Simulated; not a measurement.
# Magnetic state of VBrO from several starts, part 3 of 3

Aim: find out whether VBrO carries moments, and which collinear order costs least.

Plane-wave spin-polarised DFT; first run at PBEsol with U = 2.56 eV on V d; each input names its own settings.

So far, largest site moment (μB): step 2 (order 1, typed as ferro ++) 1.53; step 6 (run 5 (antiferro q=(1/2,1/2,0) +−+−)) 1.51; step 7 (order 6, typed as antiferro q=(0,1/2,0) +−+−) 1.52; step 8 (start 7: ferro ++) 1.53; step 9 (run 8 (antiferro q=(1/2,0,0) +−+−)) 1.51.

In doubt: couplings from runs with rigid moments are approximate, which bears on exchange couplings and what follows from them.

## 10. Start 9: antiferro +−

Level of this step: PBEsol with U = 2.56 eV on V d; plane-wave spin-polarised DFT, collinear, default PAW files, self-consistent single point.

The same order again, its shells started from the orbital state of the lowest run.

Contents of input.yaml:

```yaml
crystal:
  lattice:
    - [3.38, 0.0, 0.0]
    - [0.0, 3.775, 0.0]
    - [0.0, 0.0, 8.425]
  atoms:
    - { symbol: V, position: [0.5, 0.5, 0.104], spin: 2.0 }
    - { symbol: V, position: [0.0, 0.0, 0.896], spin: -2.0 }
    - { symbol: Br, position: [0.0, 0.5, 0.328] }
    - { symbol: Br, position: [0.5, 0.0, 0.672] }
    - { symbol: O, position: [0.0, 0.5, 0.963] }
    - { symbol: O, position: [0.5, 0.0, 0.037] }
magnetization:
  spin_polarized: true
kpoints:
  mp_grid: { grid: [8, 8, 4] }
hamiltonian:
  xc: pbesol
  hubbard:
    occupation_matrices:
      a0_more:
        matrix:
          - [0.9337, 0.0, 0.0, -0.1889, 0.0004]
          - [0.0, 0.2897, 0.0012, 0.0, 0.0]
          - [0.0, 0.0012, 0.1536, 0.0, 0.0003]
          - [-0.1889, 0.0, 0.0, 0.3123, -0.0015]
          - [0.0004, 0.0, 0.0003, -0.0015, 0.9898]
      a0_less:
        matrix:
          - [0.1005, 0.0, 0.0, 0.0563, -0.0009]
          - [0.0, 0.2203, 0.0002, 0.0, 0.0]
          - [0.0, 0.0002, 0.108, 0.0, 0.0]
          - [0.0563, 0.0, 0.0, 0.1898, 0.0003]
          - [-0.0009, 0.0, 0.0, 0.0003, 0.0789]
      a1_more:
        matrix:
          - [0.9337, 0.0, 0.0, -0.1889, 0.0004]
          - [0.0, 0.2897, 0.0012, 0.0, 0.0]
          - [0.0, 0.0012, 0.1536, 0.0, 0.0003]
          - [-0.1889, 0.0, 0.0, 0.3123, -0.0015]
          - [0.0004, 0.0, 0.0003, -0.0015, 0.9898]
      a1_less:
        matrix:
          - [0.1005, 0.0, 0.0, 0.0563, -0.0009]
          - [0.0, 0.2203, 0.0002, 0.0, 0.0]
          - [0.0, 0.0002, 0.108, 0.0, 0.0]
          - [0.0563, 0.0, 0.0, 0.1898, 0.0003]
          - [-0.0009, 0.0, 0.0, 0.0003, 0.0789]
    sites:
      - { site: 0, l: d, u_eff: 2.56, starting_ns: [{ spin: up, occupation_matrix: a0_more }, { spin: down, occupation_matrix: a0_less }] }
      - { site: 1, l: d, u_eff: 2.56, starting_ns: [{ spin: up, occupation_matrix: a1_less }, { spin: down, occupation_matrix: a1_more }] }
    projectors: ortho-atomic
scf:
  occupations: { method: fermi_dirac, width: 0.1 }
  lower_state_search: "off"
checkpoint:
  write: ground.run
  compress: false
  write_wavefunctions: false
  write_every: 100000
```

Run with:

```bash
$ dft run input.yaml --threads 4 --pin off --max-ram 8192MiB --backend cpu --events-out ev --progress --plain --runs-dir out
```

Numbers of over 12 decimals in the logs are rounded to 6 here.

Output:

```text
[...]
Crystal: 6 atoms, lattice volume = 107.499 Å³
Basis set: ecut = 420 eV, 2099 PW (Γ)
Bands: 34, of which v1, the nominal top of the filled ones, is band 26 counted from 1 (25 counted from 0)
Symmetry: 1 space group operations
k-points: 132 of 256 (time reversal used)
[...]
Starting moments: Σ|m| = 4 μB on 2 of 6 sites
[...]
Free energy (F): -12366.448129 eV
[...]
Internal energy: -12366.446792 eV  (E = F + TS)
E sigma→0 (E₀):  -12366.447460 eV
Entropy (-TS):   -0.001336 eV (-0.223 meV/atom)
Fermi energy:    7.168158 eV
[...]
--- Specified on-site occupations, and those of the state reported ---
  electrons in the specified blocks: 6.7532 specified, 6.7447 found
[...]
Occupation matrices written to <dir>
[key lines of the parts left out:]
SCF converged after 14 iterations
Magnetization: 0.0000 μB (26.0000 up, 26.0000 down)
```

It took 37 s on 4 threads of Arm Neoverse V1, shared host; peak memory 1.2 GiB.

The run ends antiferromagnetic, with moments up to 1.50 μB, 2.93 meV an atom above the first run in free energy.

It ends on the same state as the earlier run of this order.

## 11. Ranking

Lowest of the starts tried; no proof of the ground state. Ranking, by row:

```
                 typed order        final state  order kept  energy over the lowest (meV an atom)  energy (meV a magnetic atom)  largest moment (μB)  net moment (μB a cell)  atoms
antiferro q=(1/2,1/2,0) +-+-  antiferromagnetic         yes                                     0                             0                 1.51                       0     12
  antiferro q=(0,1/2,0) +-+-  antiferromagnetic         yes                                 0.026                         0.079                1.516                       0     12
                    ferro ++      ferromagnetic         yes                                 2.484                         7.452                1.532                       4      6
  antiferro q=(1/2,0,0) +-+-  antiferromagnetic         yes                                 3.783                         11.35                1.509                       0     12
                antiferro +-  antiferromagnetic         yes                                 5.417                         16.25                1.498                       0      6
```

## 12. Check by the couplings

Couplings from a run on the lowest state (rigid moments), the nearest shells, then any above a tenth of the largest J:

```
pair  distance (Å)  mean J (meV)  range within the shell (meV)
 V–V          3.08          1.15                         0.041
 V–V          3.38         0.103                             0
 V–V          3.77         -2.86                             0
 V–V          5.07        0.0119                         0.021
 V–V          5.69        0.0605                             0
 V–V          6.16         0.193                         0.015
 V–V          6.76        -0.165                             0
 V–V          7.14        0.0178                             0
```

With E = −Σ J e·e over ordered pairs, summed pair by pair out to 10.49 Å, the orders cost (meV a magnetic atom):

```
                 typed order  self-consistent  from the couplings
antiferro q=(1/2,1/2,0) +-+-              0.0                 0.0
  antiferro q=(0,1/2,0) +-+-              0.1                -0.3
                    ferro ++              7.5                 5.4
  antiferro q=(1/2,0,0) +-+-             11.3                11.5
                antiferro +-             16.3                16.7
```

## 13. Summary of results

```
lowest state found                : antiferromagnetic (typed antiferro q=(1/2,1/2,0) +−+−)
largest site moment in that state : 1.51 μB
net moment a cell in that state   : 0 μB
next state                        : antiferromagnetic, 0.0787 meV a magnetic atom higher
```

Of the runs that finished, the antiferromagnetic state from the start «antiferro q=(1/2,1/2,0) +−+−» lies lowest, with moments up to 1.51 μB, 0.079 meV a magnetic atom below the next, another antiferromagnetic state. The two lowest states lie so close that the mesh, the functional or spin–orbit coupling could swap them. The moments on V change by no more than 3 % between the orders, so they keep their size. A coupling run on the lowest state with moments reads a negative rotation (-3.5 meV a cell at q = (0.40, -0.30, 0.00) of its cell, a point of a coarse mesh), so another order, collinear or not, may lie lower; for orders in the ranking the self-consistent energies outweigh this reading. The couplings rank the orders otherwise than the self-consistent runs; why was not tested. These are free energies at a smearing of 0.1 eV; extrapolated to zero width the step to the next state is 0.129 meV a magnetic atom.

What this leaves open: Only 5 distinct end states were reached, which is no proof of the ground state: further patterns and wavevectors are not in the ranking. The cell is a database entry; whether it is the phase that this substance takes at low temperature was not checked, so the results belong to this structure alone. The program's own search for lower states was off in the run that this rests on.

[Logs and program files are shortened in this print: banners, set-up blocks, solver, clock and traceback lines can be left out without a mark of their own.]

[Logs are printed without paths, hosts, clocks, repeated set-up lines and the standing remarks that a program may print on its own settings, such as how far it seeks lower states.]

[Hosts, paths, dates, database ids (printed as entryN), source tags and the programs' standing remarks are cut or masked in the printed files.]

[Where a cell is said to come from a database of computed structures, the database is the Materials Project.]
